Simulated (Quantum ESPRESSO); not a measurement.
# Band extrema and thermoelectric coefficients of CuCl

How do electrons and holes move in CuCl? Find the band edges, their curvature and the transport coefficients against doping.

Calculated with Quantum ESPRESSO 7.5; DFT LDA, scalar-relativistic, plane waves, GBRV ultrasoft pseudopotentials.

## 1. The structure

The structure is trigonal, space group R3m (No. 160). Conventional cell: a = 3.834 Å, b = 3.834 Å, c = 9.206 Å, α = 90.00°, β = 90.00°, γ = 120.00°. Cu has 4 Cl at 2.32 to 2.38 Å nearest. Nearest to Cl lie 4 Cu at 2.32 to 2.38 Å. Farther neighbours and most contacts between anions are not listed.

## 2. A first look on a coarse mesh

A cheap first run: it tells metal from semiconductor and sets the mesh and the occupations of what follows.

The input, probe.in:

```
&control
   calculation = 'scf'
   prefix = 'x'
   outdir = './tmp'
   pseudo_dir = './pseudo'
   tprnfor = .true.
   tstress = .true.
   verbosity = 'high'
/
&system
   ibrav = 0
   nat = 2
   ntyp = 2
   ecutwfc = 45.0
   ecutrho = 270.0
   occupations = 'smearing'
   smearing = 'gaussian'
   degauss = 0.01
/
&electrons
   conv_thr = 1.0d-07
   mixing_beta = 0.7
   electron_maxstep = 100
/
ATOMIC_SPECIES
 Cu     63.5460  Cu.upf
 Cl     35.4500  Cl.upf
CELL_PARAMETERS angstrom
     1.917159045    1.106872290    3.068560000
    -1.917159045    1.106872290    3.068560000
     0.000000000   -2.213744581    3.068560000
ATOMIC_POSITIONS crystal
 Cu     0.987294000   0.987294000   0.987294000
 Cl     0.245706000   0.245706000   0.245706000
K_POINTS automatic
 6 6 6 0 0 0
```

Command:

```console
$ OMP_NUM_THREADS=1 mpirun -n 4 pw.x -nk 4 -in probe.in > probe.out
```

The program printed:

```text
Program PWSCF v.7.5

     This program is part of the open-source Quantum ESPRESSO suite
     for quantum simulation of materials; please cite
         "P. Giannozzi et al., J. Phys.:Condens. Matter 21 395502 (2009);
         "P. Giannozzi et al., J. Phys.:Condens. Matter 29 465901 (2017);
         "P. Giannozzi et al., J. Chem. Phys. 152 154105 (2020);
     in publications or presentations arising from this work. More details at

     Message from routine setup:
     using ibrav=0 with symmetry is DISCOURAGED, use correct ibrav instead

     G-vector sticks info
     --------------------
     sticks:   dense  smooth     PW     G-vecs:    dense   smooth      PW
     Sum         959     645    199                19771    10789    1927

     Using Slab Decomposition

     bravais-lattice index     =            0
     lattice parameter (alat)  =       7.1502  a.u.
     unit-cell volume          =     263.6563 (a.u.)^3
     number of atoms/cell      =            2
     number of atomic types    =            2
     number of electrons       =        26.00
     number of Kohn-Sham states=           17
     kinetic-energy cutoff     =      45.0000  Ry
     charge density cutoff     =     270.0000  Ry
     scf convergence threshold =      1.0E-07
     mixing beta               =       0.7000
     number of iterations used =            8  plain     mixing
     Exchange-correlation=  SLA  PZ   NOGX NOGC
                           (   1   1   0   0   0   0   0)

     celldm(1)=   7.150242  celldm(2)=   0.000000  celldm(3)=   0.000000
     celldm(4)=   0.000000  celldm(5)=   0.000000  celldm(6)=   0.000000

     crystal axes: (cart. coord. in units of alat)
               a(1) = (   0.506683   0.292534   0.810985 )
               a(2) = (  -0.506683   0.292534   0.810985 )
               a(3) = (   0.000000  -0.585067   0.810985 )

     reciprocal axes: (cart. coord. in units 2 pi/alat)
               b(1) = (  0.986810  0.569735  0.411023 )
               b(2) = ( -0.986810  0.569735  0.411023 )
               b(3) = (  0.000000 -1.139470  0.411023 )

     PseudoPot. # 1 for Cu read from file:
     ./pseudo/Cu.upf
     Pseudo is Ultrasoft + core correction, Zval = 19.0
     Using radial grid of  867 points,  6 beta functions with:
                l(1) =   0
                l(2) =   0
                l(3) =   1
                l(4) =   1
                l(5) =   2
                l(6) =   2
     Q(r) pseudized with  8 coefficients,  rinner =    1.150   1.150   1.150
                                                       1.150   1.150

     PseudoPot. # 2 for Cl read from file:
     ./pseudo/Cl.upf
     Pseudo is Ultrasoft + core correction, Zval =  7.0
     Using radial grid of  909 points,  6 beta functions with:
                l(1) =   0
                l(2) =   0
                l(3) =   1
                l(4) =   1
                l(5) =   2
                l(6) =   2
     Q(r) pseudized with  8 coefficients,  rinner =    1.300   1.300   1.300
                                                       1.300   1.300

     atomic species   valence    mass     pseudopotential
     Cu               19.00    63.54600     Cu( 1.00)
     Cl                7.00    35.45000     Cl( 1.00)

      6 Sym. Ops. (no inversion) found

                                    s                        frac. trans.

      isym =  1     identity

 cryst.   s( 1) = (     1          0          0      )
                  (     0          1          0      )
                  (     0          0          1      )

 cart.    s( 1) = (  1.0000000  0.0000000  0.0000000 )
                  ( -0.0000000  1.0000000 -0.0000000 )
                  ( -0.0000000 -0.0000000  1.0000000 )

      isym =  2     120 deg rotation - cryst. axis [0,0,1]

 cryst.   s( 2) = (     0          1          0      )
                  (     0          0          1      )
                  (     1          0          0      )

 cart.    s( 2) = ( -0.5000000 -0.8660254 -0.0000000 )
                  (  0.8660254 -0.5000000 -0.0000000 )
                  ( -0.0000000  0.0000000  1.0000000 )

      isym =  3     120 deg rotation - cryst. axis [0,0,-1]

 cryst.   s( 3) = (     0          0          1      )
                  (     1          0          0      )
                  (     0          1          0      )

 cart.    s( 3) = ( -0.5000000  0.8660254  0.0000000 )
                  ( -0.8660254 -0.5000000 -0.0000000 )
                  (  0.0000000  0.0000000  1.0000000 )

      isym =  4     inv. 180 deg rotation - cart. axis [1,0,0]

 cryst.   s( 4) = (     0          1          0      )
                  (     1          0          0      )
                  (     0          0          1      )

 cart.    s( 4) = ( -1.0000000  0.0000000  0.0000000 )
                  (  0.0000000  1.0000000 -0.0000000 )
                  (  0.0000000 -0.0000000  1.0000000 )

      isym =  5     inv. 180 deg rotation - cryst. axis [0,1,0]

 cryst.   s( 5) = (     1          0          0      )
                  (     0          0          1      )
                  (     0          1          0      )

 cart.    s( 5) = (  0.5000000  0.8660254  0.0000000 )
                  (  0.8660254 -0.5000000 -0.0000000 )
                  ( -0.0000000  0.0000000  1.0000000 )

      isym =  6     inv. 180 deg rotation - cryst. axis [1,1,0]

 cryst.   s( 6) = (     0          0          1      )
                  (     0          1          0      )
                  (     1          0          0      )

 cart.    s( 6) = (  0.5000000 -0.8660254 -0.0000000 )
                  ( -0.8660254 -0.5000000 -0.0000000 )
                  (  0.0000000  0.0000000  1.0000000 )

   Cartesian axes

     site n.     atom                  positions (alat units)
         1        Cu     tau(   1) = (  -0.0000000  -0.0000000   2.4020416  )
         2        Cl     tau(   2) = (   0.0000000  -0.0000000   0.5977916  )

   Crystallographic axes

     site n.     atom                  positions (cryst. coord.)
         1        Cu     tau(   1) = (  0.9872940  0.9872940  0.9872940  )
         2        Cl     tau(   2) = (  0.2457060  0.2457060  0.2457060  )

     number of k points=    32  Gaussian smearing, width (Ry)=  0.0100
                       cart. coord. in units 2pi/alat
        k(    1) = (   0.0000000   0.0000000   0.0000000), wk =   0.0092593
        k(    2) = (   0.0000000  -0.1899117   0.0685038), wk =   0.0555556
        k(    3) = (   0.0000000  -0.3798235   0.1370076), wk =   0.0555556
        k(    4) = (   0.0000000   0.5697352  -0.2055114), wk =   0.0277778
[...]
occupation numbers
[...]
k =-0.3289 0.5697 0.0000 (  1352 PWs)   bands (ev):

[...]
occupation numbers
[...]
k = 0.4934 0.2849-0.4110 (  1340 PWs)   bands (ev):

[...]
occupation numbers
[...]
k =-0.0000 0.0000 0.2055 (  1357 PWs)   bands (ev):

[...]
occupation numbers
[...]
k =-0.0000-0.1899 0.2740 (  1353 PWs)   bands (ev):

[...]
occupation numbers
[...]
k =-0.0000 0.7596-0.0685 (  1349 PWs)   bands (ev):

[...]
occupation numbers
[...]
k =-0.0000 0.5697 0.0000 (  1341 PWs)   bands (ev):

[...]
k =-0.0000 0.3798 0.0685 (  1340 PWs)   bands (ev):

[...]
k =-0.1645-0.0950 0.3425 (  1342 PWs)   bands (ev):

[...]
k =-0.1645 0.8546 0.0000 (  1347 PWs)   bands (ev):

[...]
k =-0.1645 0.6647 0.0685 (  1349 PWs)   bands (ev):

[...]
k =-0.1645 0.4748 0.1370 (  1341 PWs)   bands (ev):

[...]
k = 0.6579 0.3798-0.3425 (  1340 PWs)   bands (ev):

[...]
k = 0.6579 0.1899-0.2740 (  1339 PWs)   bands (ev):

[...]
k = 0.6579-0.0000-0.2055 (  1352 PWs)   bands (ev):

[...]
occupation numbers
[...]
k = 0.4934 0.2849-0.2055 (  1335 PWs)   bands (ev):

[...]
occupation numbers
[...]
k =-0.0000 0.0000 0.4110 (  1344 PWs)   bands (ev):

[...]
occupation numbers
[...]
k =-0.0000 0.9496 0.0685 (  1332 PWs)   bands (ev):

[...]
occupation numbers
[...]
k =-0.0000 0.7596 0.1370 (  1337 PWs)   bands (ev):

[...]
15.4986

     occupation numbers
[...]
0.0000

          k = 0.8223 0.4748-0.2740 (  1343 PWs)   bands (ev):

[...]
14.4804

     occupation numbers
[...]
0.0000

          k = 0.8223 0.2849-0.2055 (  1332 PWs)   bands (ev):

  -103.3265 -61.2185 -61.2184 -61.2092  -9.3452   0.8197   1.2701   1.8768
     5.2277   5.3680   5.5802   5.8245   6.1678  11.5187  12.0835  13.7146
    15.5260

     occupation numbers
     1.0000   1.0000   1.0000   1.0000   1.0000   1.0000   1.0000   1.0000
     1.0000   1.0000   1.0000   1.0000   1.0000   0.0000   0.0000   0.0000
     0.0000

          k = 0.0000 0.0000-0.6165 (  1356 PWs)   bands (ev):

  -103.3266 -61.2183 -61.2183 -61.2094  -9.4550   0.3923   1.9406   1.9406
     5.4449   5.4449   5.5563   6.4354   6.4354   9.5747  13.7265  13.8034
    13.8034

     occupation numbers
     1.0000   1.0000   1.0000   1.0000   1.0000   1.0000   1.0000   1.0000
     1.0000   1.0000   1.0000   1.0000   1.0000   0.0000   0.0000   0.0000
     0.0000

     the Fermi energy is     7.1911 ev

!    total energy              =    -436.88766937 Ry
     estimated scf accuracy    <       0.00000010 Ry
     smearing contrib. (-TS)   =      -0.00000970 Ry
     internal energy E=F+TS    =    -436.88765967 Ry

     The total energy is F=E-TS. E is the sum of the following terms:
     one-electron contribution =    -386.24027769 Ry
     hartree contribution      =     202.72405626 Ry
     xc contribution           =     -47.71226564 Ry
     ewald contribution        =    -205.65917261 Ry

     convergence has been achieved in   9 iterations

     negative rho (up, down):  1.357E-02 0.000E+00

     Forces acting on atoms (cartesian axes, Ry/au):

     atom    1 type  1   force =     0.00000000    0.00000000    0.00188899
     atom    2 type  2   force =    -0.00000000   -0.00000000   -0.00188899
     The non-local contrib.  to forces
     atom    1 type  1   force =    -0.00000000    0.00000000    0.01549060
     atom    2 type  2   force =    -0.00000000   -0.00000000    0.00993903
     The ionic contribution  to forces
     atom    1 type  1   force =    -0.00000000   -0.00000001   -0.03269980
     atom    2 type  2   force =     0.00000000    0.00000001    0.03269980
     The local contribution  to forces
     atom    1 type  1   force =    -0.00000000    0.00000000    0.01906748
     atom    2 type  2   force =    -0.00000000    0.00000000   -0.04429979
     The core correction contribution to forces
     atom    1 type  1   force =     0.00000000   -0.00000000    0.00001264
     atom    2 type  2   force =    -0.00000000    0.00000000   -0.00024502
     The Hubbard contrib.    to forces
     atom    1 type  1   force =     0.00000000    0.00000000    0.00000000
     atom    2 type  2   force =     0.00000000    0.00000000    0.00000000
     The SCF correction term to forces
     atom    1 type  1   force =    -0.00000000    0.00000000    0.00000695
     atom    2 type  2   force =     0.00000000   -0.00000000    0.00000587

     Total force =     0.002671     Total SCF correction =     0.000009

     Computing stress (Cartesian axis) and pressure

     negative rho (up, down):  1.357E-02 0.000E+00
          total   stress  (Ry/bohr**3)                   (kbar)     P=      -68.76
  -0.00047857   0.00000000  -0.00000000          -70.40        0.00       -0.00
  -0.00000000  -0.00047857  -0.00000000           -0.00      -70.40       -0.00
  -0.00000000  -0.00000000  -0.00044511           -0.00       -0.00      -65.48

     kinetic stress (kbar)  19678.21      0.00      0.00
                                0.00  19678.21      0.00
                                0.00      0.00  19774.28

     local   stress (kbar) -27402.80      0.00      0.00
                                0.00 -27402.80      0.00
                                0.00      0.00 -24492.91

     nonloc. stress (kbar)  15232.97      0.00      0.00
                                0.00  15232.97      0.00
                               -0.00      0.00  15226.72

     hartree stress (kbar)  38009.23      0.00      0.00
                                0.00  38009.23     -0.00
                                0.00     -0.00  37089.93

     exc-cor stress (kbar)  -5693.45      0.00      0.00
                                0.00  -5693.45      0.00
                                0.00      0.00  -5693.45

     corecor stress (kbar)  -2337.63      0.00     -0.00
                                0.00  -2337.63      0.00
                               -0.00      0.00  -2337.89

     ewald   stress (kbar) -37556.93      0.00     -0.00
                                0.00 -37556.93     -0.00
                               -0.00     -0.00 -39632.16

     hubbard stress (kbar)      0.00      0.00      0.00
                                0.00      0.00      0.00
                                0.00      0.00      0.00

     DFT-D   stress (kbar)      0.00      0.00      0.00
[...]
XDM     stress (kbar)      0.00      0.00      0.00
[...]
dft-nl  stress (kbar)      0.00      0.00      0.00
                                0.00      0.00      0.00
                                0.00      0.00      0.00

     TS-vdW  stress (kbar)      0.00      0.00      0.00
                                0.00      0.00      0.00
                                0.00      0.00      0.00

     MDB     stress (kbar)      0.00      0.00      0.00
                                0.00      0.00      0.00
                                0.00      0.00      0.00

     3D-RISM stress (kbar)      0.00      0.00      0.00
                                0.00      0.00      0.00
                                0.00      0.00      0.00

     Writing all to output data dir ./tmp/x.save/ :
     XML data file, charge density, pseudopotentials, collected wavefunctions

   JOB DONE.
```

Elapsed: 3.5 s, on 4 MPI ranks of Arm Neoverse V2, shared host; peak memory 0.1 GiB.

This step gave:

- free energy: -5944.1596 eV
- energy per atom: -2972.0797 eV
- volume per atom: 19.53 Å³
- pressure: -6.876 GPa
- gap on the ground-state mesh: 0.3906 eV

The cell starts stretched (-6.9 GPa), and the mesh shows a gap of 0.39 eV.

(Part 1 of 5 ends here.)

[Launcher and loader lines and one remark on files are left out of these logs.]

[Logs are printed without paths, hosts, clocks, repeated set-up lines and the standing remarks that a program may print on its own settings, such as how far it seeks lower states.]

[Hosts, paths, dates, database ids (printed as entryN), source tags and the programs' standing remarks are cut or masked in the printed files.]
